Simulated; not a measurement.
# Ca3SnO (Pm-3m): phonons and vibrational spectra, part 2 of 3

How does Ca3SnO (Pm-3m) vibrate, and is this structure a minimum?

DFT PBEsol, scalar-relativistic, plane waves, PAW; PAW set soft_1.

So far: Set-up; Relaxation. The relaxed cell has a = 4.774 Å (conventional setting).

**3. Relaxing to small forces for the phonons**

Phonons need a cell at rest on their own settings, so the relaxation is repeated with tight tolerances on forces and stress, using the mesh and the filling of the phonon run that follows.

input.yaml

```yaml
crystal:
  lattice:
    - [4.7741407006, 0.0, 0.0]
    - [0.0, 4.7741407006, 0.0]
    - [0.0, 0.0, 4.7741407006]
  atoms:
    - { symbol: Ca, position: [0.0, 0.5, 0.5] }
    - { symbol: Ca, position: [0.5, 0.0, 0.5] }
    - { symbol: Ca, position: [0.5, 0.5, 0.0] }
    - { symbol: Sn, position: [0.0, 0.0, 0.0] }
    - { symbol: O, position: [0.5, 0.5, 0.5] }
kpoints:
  mp_grid: { grid: [8, 8, 8] }
hamiltonian:
  xc: pbesol
  pseudopotentials: { kind: paw, paw: { folder: soft_1 }, xc_functional: pbe }
scf:
  occupations: { method: methfessel_paxton, width: 0.2 }
output:
  forces: true
  stress: true
  eigenvalues: true
  write_density: true
  write_potential: true
  elf: true
  volumetric_format: npy
relax:
  adjacent_minimum: "off"
  f_tol: 0.001
  max_steps: 60
  cell: { stress_tol: 0.01 }
```

Command:

```bash
$ dft run input.yaml --threads 4 --pin off --max-ram 10240MiB --backend cpu --events-out ev --progress --plain --runs-dir out
```

Numbers of over 12 decimals in the logs are rounded to 6 here.

Log:

```text
[...]
Crystal: 5 atoms, lattice volume = 108.814 Å³
Basis set: ecut = 420 eV, 2103 PW (Γ), exchange–correlation on 64×64×64 points (8 copies of the dense FFT grid, shifted against one another)
Bands: 30, of which v1, the nominal top of the filled ones, is band 25 counted from 1 (24 counted from 0)
Symmetry: 48 space group operations
[...]
k-points: 35 of 512
[...]
--- Relaxed structure (1 steps of the walk, 1 accepted, 1 SCFs on fresh bases) ---
[...]
cell:  # Å, volume = 108.8142 Å³
    - [4.7741407006, 0.0, 0.0]
    - [0.0, 4.7741407006, 0.0]
    - [0.0, 0.0, 4.7741407006]
  atoms:
    - { symbol: Ca, position: [0.0, 0.5, 0.5] }
    - { symbol: Ca, position: [0.5, 0.0, 0.5] }
    - { symbol: Ca, position: [0.5, 0.5, 0.0] }
    - { symbol: Sn, position: [0.0, 0.0, 0.0] }
    - { symbol: O, position: [0.5, 0.5, 0.5] }
[key lines of the parts left out:]
SCF converged after 9 iterations
Free energy (F): -11897.834766 eV
Fermi energy:    9.638625 eV
P = ⅓ Tr σ = -0.0011 GPa (-0.011 kbar)
```

Elapsed: 4.8 s, on 4 threads of Arm Neoverse V1, shared host; peak memory 0.46 GiB; 18 s of CPU time.

Little changed from the start: no atom moved by 0.005 Å and no cell edge by 0.1 %.

This step gave:

| Property | Result |
| --- | --- |
| pressure | -0.001092 GPa |

ELF in the ac plane at fractional y = 0.500, with atoms of Ca and O within 0.2 Å of it. It is the smooth field of the valence electrons, not physical close to the nuclei.

Values, 14 rows by 14 columns, each cell a mean:
```
0.31 0.26 0.13 0.06 0.41 0.80 0.84 0.82 0.84 0.70 0.18 0.07 0.19 0.29
0.20 0.18 0.11 0.04 0.18 0.58 0.79 0.81 0.73 0.42 0.07 0.06 0.14 0.19
0.07 0.07 0.06 0.04 0.05 0.15 0.32 0.38 0.26 0.10 0.03 0.05 0.06 0.07
0.22 0.13 0.04 0.04 0.11 0.19 0.23 0.24 0.22 0.16 0.07 0.03 0.07 0.18
0.75 0.62 0.26 0.06 0.32 0.62 0.73 0.75 0.71 0.53 0.16 0.10 0.42 0.70
0.83 0.83 0.58 0.11 0.45 0.78 0.78 0.73 0.80 0.71 0.22 0.26 0.73 0.84
0.77 0.84 0.71 0.16 0.50 0.79 0.60 0.40 0.73 0.75 0.24 0.38 0.81 0.82
0.81 0.84 0.66 0.13 0.48 0.79 0.71 0.60 0.78 0.73 0.23 0.32 0.79 0.84
0.82 0.74 0.40 0.08 0.38 0.71 0.79 0.79 0.78 0.62 0.19 0.15 0.58 0.80
0.47 0.32 0.10 0.05 0.20 0.38 0.48 0.50 0.45 0.32 0.11 0.05 0.18 0.41
0.06 0.05 0.04 0.04 0.05 0.08 0.13 0.16 0.11 0.06 0.04 0.04 0.04 0.06
0.14 0.13 0.09 0.04 0.10 0.40 0.66 0.71 0.58 0.26 0.04 0.06 0.11 0.13
0.28 0.24 0.13 0.05 0.32 0.74 0.84 0.84 0.83 0.62 0.13 0.07 0.18 0.26
0.33 0.28 0.14 0.06 0.47 0.82 0.81 0.77 0.83 0.75 0.22 0.07 0.20 0.31
```
Columns run along a (4.8 Å), rows up along c (4.8 Å). Atoms in or near the plane, at fractional coordinates: Ca at (0.00, 0.50), Ca at (0.50, 0.00), O at (0.50, 0.50).

Electrostatic potential energy in the ac plane at fractional y = 0.500, with atoms of Ca and O within 0.2 Å of it. With pseudopotentials it is smooth inside the atoms' cores, unlike the true potential.

Ten even steps from '0' (-62 eV) to '9' (12 eV), each cell a mean:
```
99998410268999
99998754579999
99999887899999
88999999999998
57899988999976
13799854699852
01589632489740
02689743589851
45799976899874
78899999999988
99999988999999
99998765789999
99998521378999
99997400158999
```
Columns run along a (4.8 Å; values clipped at the 3rd and 97th percentile), rows up along c (4.8 Å). Atoms in or near the plane, at fractional coordinates: Ca at (0.00, 0.50), Ca at (0.50, 0.00), O at (0.50, 0.50).

Valence density in the ac plane at fractional y = 0.500, with atoms of Ca and O within 0.2 Å of it. It is the smooth field of the valence electrons, not physical close to the nuclei.

Ten even steps from '0' (0.1 e/Å³) to '9' (7.6 e/Å³), each cell a mean:
```
00000267410000
00000123200000
00000000000000
00000000000000
11000011000001
53100135200024
85200279510037
74100157310026
32000012100012
00000000000000
00000000000000
00000012100000
00000245310000
00000378510000
```
Columns run along a (4.8 Å), rows up along c (4.8 Å). Atoms in or near the plane, at fractional coordinates: Ca at (0.00, 0.50), Ca at (0.50, 0.00), O at (0.50, 0.50).

The forces vanish by symmetry and the pressure is -0.001 GPa, within the tolerances set. The cell now holds 21.76 Å³/atom.

**4. Linear response at the zone centre**

The zone centre comes first: it holds the modes that light can see, as far as symmetry allows. No field response is asked, since the mesh shows no gap.

input.yaml, as its differences from that of step 3:

```diff
@@ -19,13 +19,4 @@
 output:
-  forces: true
-  stress: true
   eigenvalues: true
-  write_density: true
-  write_potential: true
-  elf: true
-  volumetric_format: npy
-relax:
-  adjacent_minimum: "off"
-  f_tol: 0.001
-  max_steps: 60
-  cell: { stress_tol: 0.01 }
+phonons:
+  method: dfpt
```

Log:

```text
zone centre: on kpoints.mp_grid the ground state, and the responses unless they are solved on pairs of k-points, stand on 125 of the mesh's 512 k-points, reduced under 8 symmetry operations, with k and −k counted as one. Each operation leaves every solved displacement unchanged or reverses it
[...]
Crystal: 5 atoms, lattice volume = 108.814 Å³
Basis set: ecut = 420 eV, 2103 PW (Γ), exchange–correlation on 64×64×64 points (8 copies of the dense FFT grid, shifted against one another)
Bands: 30, of which v1, the nominal top of the filled ones, is band 25 counted from 1 (24 counted from 0)
Symmetry: 48 space group operations
k-points: 125 of 512 (irreducible under 8 space group operations)
[...]
SCF iter   1: F=—  HF=-11900.932583 eV  |F-HF|=—  |Δ(HF+E_count)|=         —  Δρ=1.18e-1  dr2=1.67e1  ethr=3.10e-3  ⟨swp⟩=9.1  Hψ=41703  notcnv=0
automatic band count: the SCF goes on with 35 bands, as 30 were too few: they end inside the smearing window of the response
[...]
SCF iter   2: F=—  HF=-11897.913217 eV  |F-HF|=—  |Δ(HF+E_count)|=    3.02e0  S|Δr|=    0.00e0  Δρ=2.07e-2  dr2=7.00e-1  ethr=3.10e-3  ⟨swp⟩=3.2  Hψ=10066  notcnv=0  defer=488
[...]
SCF iter  13: F=-11897.834766 eV  HF=-11897.834766 eV  |F-HF|=3.64e-12  |Δ(HF+E_count)|=  3.64e-12  S|Δr|=    0.00e0  Δρ=2.26e-8  dr2=6.61e-13  ethr=1.00e-12  ⟨swp⟩=13.6  Hψ=24247  notcnv=0
SCF 1 converged in 13 iterations: F = -11897.834766 eV  dr2 = 6.61e-13
[...]
DFPT response loops at Γ: preconditioner auto → Kerker (q_TF=auto, 2.397 Å⁻¹) (partly filled bands, converged f_vac=0.000); β = 1.00, the filter's whole step (`scf.mixing.beta` (0.50) is not read by the response loops under this deck's `scf.mixing.preconditioner`; to damp them name `kerker` or `kerker_dos`, under which they read `scf.mixing.beta`, and type it under 1.00, their step now; both keys bind the ground state too); Broyden in place of MSR1
SCF converged after 13 iterations
[...]
Free energy (F): -11897.834766 eV
[...]
Internal energy: -11897.835236 eV  (E = F + TS)
E sigma→0 (E₀):  -11897.834883 eV
Entropy (-TS):   0.000470 eV (0.094 meV/atom)
Fermi energy:    9.638625 eV
[...]
--- Band table (eV; the first three rows and the last of 125) ---
  k-point 0: bands = [... 21 lower, 5.5094, 9.5863, 9.5863, 9.7736, 9.7736, 9.7736, 10.3855, 10.3855, ... 6 higher]
  k-point 1: bands = [... 21 lower, 5.4922, 8.6274, 9.4665, 9.4665, 9.7046, 10.3523, 10.4376, 10.8056, ... 6 higher]
  k-point 2: bands = [... 21 lower, 5.4515, 7.5425, 9.0989, 9.0989, 10.0342, 10.5805, 10.8698, 11.5011, ... 6 higher]
  k-point 124: bands = [... 21 lower, 4.2419, 8.0533, 8.0533, 8.0533, 10.6745, 10.6745, 10.6745, 12.3697, ... 6 higher]
--- Phonons (Γ-DFPT): 4 representative perturbations + reference, on 125 of 512 k-points (Σ response iterations 13) ---
  k mesh reduced under 8 symmetry operations, with k and −k counted as one. Each operation leaves every solved displacement unchanged or reverses it
  ASR residual: 4.989e-4 → 0.000e0 eV/Å²; symmetrization residual: 4.738e-6 eV/Å²
  ASR residual per site (eV/Å²): 4.99e-4 4.99e-4 4.99e-4 1.67e-5 4.71e-4
  Γ frequencies (cm⁻¹): 0.00 0.00 0.00 118.77 118.77 118.77 153.10 153.10 153.10 249.62 249.62 249.62 293.74 293.74 293.74
  non-analytic LO–TO correction: not included (Born effective charges unavailable; polar crystals: no LO–TO splitting at Γ)
```

Wall time 54 s (4 threads); peak memory 1.6 GiB.

This step gave:

```
sum-rule residual before enforcement                    : 4.99e-4 eV/Å²
point group                                             : m-3m
highest optical mode at the zone centre (no LO-TO term) : 293.7 cm⁻¹
lowest optical zone-centre mode                         : 118.8 cm⁻¹
```

Patterns of degenerate modes are one choice out of their space. Modes at Γ, with each element's share of the kinetic energy:

```csv
mode,frequency (cm⁻¹),symmetry,Ca %,Sn %,O %
1,0.0,acoustic,47,47,6
2,0.0,acoustic,47,47,6
3,0.0,acoustic,47,47,6
4,118.8,T1u,44,53,3
5,118.8,T1u,44,53,3
6,118.8,T1u,44,53,3
7,153.1,T2u,100,0,0
8,153.1,T2u,100,0,0
9,153.1,T2u,100,0,0
10,249.6,T1u,100,0,0
11,249.6,T1u,100,0,0
12,249.6,T1u,100,0,0
13,293.7,T1u,9,0,91
14,293.7,T1u,9,0,91
15,293.7,T1u,9,0,91
```

Displacements in mode 6 (118.8 cm⁻¹), the largest set to 1:
```
Ca1  0.00 -0.38 -0.88
Ca2  0.00 -0.41 -0.88
Ca3  0.00 -0.38 -0.96
Sn4  0.00  0.43  1.00
O5   0.00 -0.26 -0.61
```

Displacements in mode 14 (293.7 cm⁻¹), the largest set to 1:
```
Ca1  0.00 -0.11 -0.05
Ca2  0.00 -0.13 -0.05
Ca3  0.00 -0.11 -0.06
Sn4  0.00 -0.02 -0.01
O5   0.00  1.00  0.44
```

Before it was imposed, the acoustic sum rule was missed by 5.0e-4 eV/Å². Small misses are needed for a sound result but don't prove that mesh and cutoff are converged. The lowest optical mode is real, 119 cm⁻¹.

**5. Phonons on a q mesh**

Stability and thermal properties need the whole zone. Linear response on a 2×2×2 q mesh gives force constants as far as a supercell of that size would.

input.yaml, as its differences from that of step 4:

```diff
@@ -22 +22,8 @@
   method: dfpt
+  qmesh: [2, 2, 2]
+  temperatures: { t_max: 1000, t_step: 50 }
+  qpath:
+    path:
+      - [[0.0, 0.0, 0.0], [0.0, 0.5, 0.0], [0.5, 0.5, 0.0], [0.0, 0.0, 0.0], [0.5, 0.5, 0.5], [0.0, 0.5, 0.0]]
+      - [[0.5, 0.5, 0.5], [0.5, 0.5, 0.0]]
+    npoints: 10
```

Log:

```text
[...]
Crystal: 5 atoms, lattice volume = 108.814 Å³
Basis set: ecut = 420 eV, 2103 PW (Γ), exchange–correlation on 64×64×64 points (8 copies of the dense FFT grid, shifted against one another)
Bands: 30, of which v1, the nominal top of the filled ones, is band 25 counted from 1 (24 counted from 0)
Symmetry: 48 space group operations
k-points: 35 of 512
[...]
SCF iter   1: F=—  HF=-11900.932495 eV  |F-HF|=—  |Δ(HF+E_count)|=         —  Δρ=1.18e-1  dr2=1.67e1  ethr=3.10e-3  ⟨swp⟩=9.4  Hψ=11774  notcnv=0
[...]
SCF iter  13: F=-11897.834766 eV  HF=-11897.834766 eV  |F-HF|=3.64e-12  |Δ(HF+E_count)|=  3.64e-12  S|Δr|=    0.00e0  Δρ=2.22e-8  dr2=6.39e-13  ethr=1.00e-12  ⟨swp⟩=5.6  Hψ=4189  notcnv=0
SCF 1 converged in 13 iterations: F = -11897.834766 eV  dr2 = 6.39e-13
[...]
SCF iter   7: F=-11897.834766 eV  HF=-11897.834766 eV  |F-HF|=5.46e-12  |Δ(HF+E_count)|=  1.82e-12  S|Δr|=    0.00e0  Δρ=7.58e-8  dr2=8.68e-12  ethr=1.00e-12  ⟨swp⟩=2.0  Hψ=1647  notcnv=0
SCF 2 converged in 7 iterations: F = -11897.834766 eV  dr2 = 8.68e-12
[...]
phonons: the bands overlap, so this run is a metal and interpolates without the dipole-dipole term. If the crystal is really an insulator or semiconductor, its LO-TO splitting is missing
NSCF: frozen V_eff on 35 k-points
[...]
DFPT response loops at q = (0, 0, 0) (fractional): preconditioner auto → Kerker (q_TF=auto, 2.397 Å⁻¹) (partly filled bands, converged f_vac=0.000); β = 1.00, the filter's whole step (`scf.mixing.beta` (0.50) is not read by the response loops under this deck's `scf.mixing.preconditioner`; to damp them name `kerker` or `kerker_dos`, under which they read `scf.mixing.beta`, and type it under 1.00, their step now; both keys bind the ground state too); Broyden in place of MSR1
[...]
SCF converged after 13 iterations
[...]
Free energy (F): -11897.834766 eV
[...]
Internal energy: -11897.835236 eV  (E = F + TS)
E sigma→0 (E₀):  -11897.834883 eV
Entropy (-TS):   0.000470 eV (0.094 meV/atom)
Fermi energy:    9.638625 eV
[...]
--- Band table (eV; the first three rows and the last of 35) ---
  k-point 0: bands = [... 21 lower, 5.5094, 9.5863, 9.5863, 9.7736, 9.7736, 9.7736, 10.3855, 10.3855, ... 6 higher]
  k-point 1: bands = [... 21 lower, 5.4922, 8.6274, 9.4665, 9.4665, 9.7046, 10.3523, 10.4376, 10.8056, ... 6 higher]
  k-point 2: bands = [... 21 lower, 5.4515, 7.5425, 9.0989, 9.0989, 10.0342, 10.5805, 10.8698, 11.5011, ... 6 higher]
  k-point 34: bands = [... 21 lower, 4.2419, 8.0533, 8.0533, 8.0533, 10.6745, 10.6745, 10.6745, 12.3697, ... 6 higher]
--- Phonons (Γ-DFPT): 4 representative perturbations + reference (Σ response iterations 13) ---
  ASR residual: 4.995e-4 → 0.000e0 eV/Å²; symmetrization residual: 4.369e-6 eV/Å²
  ASR residual per site (eV/Å²): 5.00e-4 5.00e-4 5.00e-4 2.13e-5 4.70e-4
[...]
--- Phonons (arbitrary-q DFPT): 4 irreducible q on the 2×2×2 mesh ---
  q = [0.0000, 0.0000, 0.0000] (star 1, of the zone-centre solve; hermiticity 1.31e-6, symmetrization 1.14e-12): -0.00 0.00 0.00 118.77 118.77 118.77 153.10 153.10 153.10 249.62 249.62 249.62 293.74 293.74 293.74
  q = [0.0000, 0.0000, -0.5000] (star 3, 9 solved perturbations in 975 linear systems a pass and spin channel, the states on 125 of 512 k-point pairs; hermiticity 1.00e-6, symmetrization 2.96e-7): 88.50 88.50 110.24 115.17 115.17 151.46 169.07 169.07 183.80 232.88 232.88 240.79 296.33 296.33 389.21
[...]
sum rule: each row above includes the acoustic sum rule's correction from the zone centre's row sums; it moved no ω² by more than (2.83 cm⁻¹)²
  mesh force constants: q→R imaginary residual 5.73e-18; ASR residual 4.995e-4 → 0.000e0 eV/Å²; symmetrization residual 1.510e-14 eV/Å²
  interpolated dispersion: 62 rows × 15 modes
  density of states and harmonic sums: on the 14×14×14 q-mesh, interpolated from the force constants of a 2×2×2 supercell (no non-analytic term)
  largest difference from the sums on the solved wave vectors: F 8.34e-2 eV, S 1.16e-4 and C_V 3.22e-5 eV/K
  zero-point energy: 0.176948 eV/cell   skipped modes (ω ≤ 0): 3   left out of the sums: 7.29e-5 of the cell's modes: C_V's classical limit lies that fraction below 3 k_B per atom; for a crystal, a wire or a layer, F and S can be off by more, and a phonons.interpolated_qmesh denser along its periods is the remedy for the sampling
```

Run time: 3.8 min. Hardware: 4 threads; peak memory 1.4 GiB; 15 min of CPU time.

This step gave:

- sum-rule residual before enforcement: 5.00e-4 eV/Å²
- lowest frequency on the path: 0 cm⁻¹
- highest frequency on the path or at a solved wavevector: 389.2 cm⁻¹
- mean frequency: 190.3 cm⁻¹
- Debye temperature (second moment): 390 K
- logarithmic mean frequency: 169.3 cm⁻¹
- lowest mode on the q mesh (acoustic modes at Γ apart): 74.94 cm⁻¹
- zero-point energy per atom: 35.39 meV
- heat capacity at 300 K: 23.01 J/(mol atoms K)
- vibrational entropy at 300 K: 31.14 J/(mol atoms K)

Frequencies (cm⁻¹) solved at each irreducible wavevector; negative means imaginary. Frequencies by wavevector, by row:

```csv
q in reciprocal lattice units,star,mode 1,mode 2,mode 3,mode 4,mode 13,mode 14,mode 15
0 0 0,1,0,0,0,118.8,293.7,293.7,293.7
0 0 -0.5,3,88.5,88.5,110.2,115.2,296.3,296.3,389.2
0 -0.5 -0.5,3,79.3,94.2,98.2,98.2,302,339.9,339.9
-0.5 -0.5 -0.5,1,74.9,74.9,74.9,101.4,346.4,346.4,346.4
```

Interpolated from a 2×2×2 q mesh. Phonon branches along the path, in cm⁻¹:

```csv
point,branch 1,branch 2,branch 3,branch 4,branch 12,branch 13,branch 14,branch 15
Γ,0,0,0,119,250,294,294,294
halfway,60,60,83,120,249,295,295,344
X,88,88,110,115,241,296,296,389
halfway,88,91,98,110,280,293,319,366
M,79,94,98,98,290,302,340,340
halfway,64,77,99,122,272,294,331,332
Γ,0,0,0,119,250,294,294,294
halfway,79,79,99,112,290,324,324,327
R,75,75,75,101,334,346,346,346
halfway,91,93,101,101,298,317,323,355
X,88,88,110,115,241,296,296,389
jump to R,75,75,75,101,334,346,346,346
halfway,77,98,98,98,310,326,343,343
M,79,94,98,98,290,302,340,340
```

Tetrahedra on a 14×14×14 mesh, mean over bins of 5 cm-1. Interpolated from a 2×2×2 q mesh. Table of phonon density of states by wavenumber; read off at these points:

wavenumber (cm⁻¹), phonon density of states (1/cm⁻¹/cell) and a bar:
```
        2      0.000 
       18      0.000 
       28      0.002 
       42      0.005 #
       58      0.011 ##
       68      0.019 ####
       82      0.093 ###################
       98      0.120 ########################
      102      0.148 ##############################
      108      0.038 ########
      122      0.104 #####################
      138      0.065 #############
      148      0.037 #######
      162      0.062 #############
      168      0.073 ###############
      178      0.042 #########
      188      0.052 ###########
      202      0.073 ###############
      212      0.079 ################
      228      0.057 ############
      242      0.018 ####
      252      0.010 ##
      268      0.015 ###
      282      0.018 ####
      292      0.045 #########
      298      0.099 ####################
      308      0.049 ##########
      322      0.038 ########
      332      0.038 ########
      348      0.038 ########
      362      0.012 ###
      372      0.008 ##
      388      0.001
```

(Continued in part 3 of 3.)

[Logs are printed without paths, hosts, clocks, repeated set-up lines and the standing remarks that a program may print on its own settings, such as how far it seeks lower states.]

[Hosts, paths, dates, database ids (printed as entryN), source tags and the programs' standing remarks are cut or masked in the printed files.]
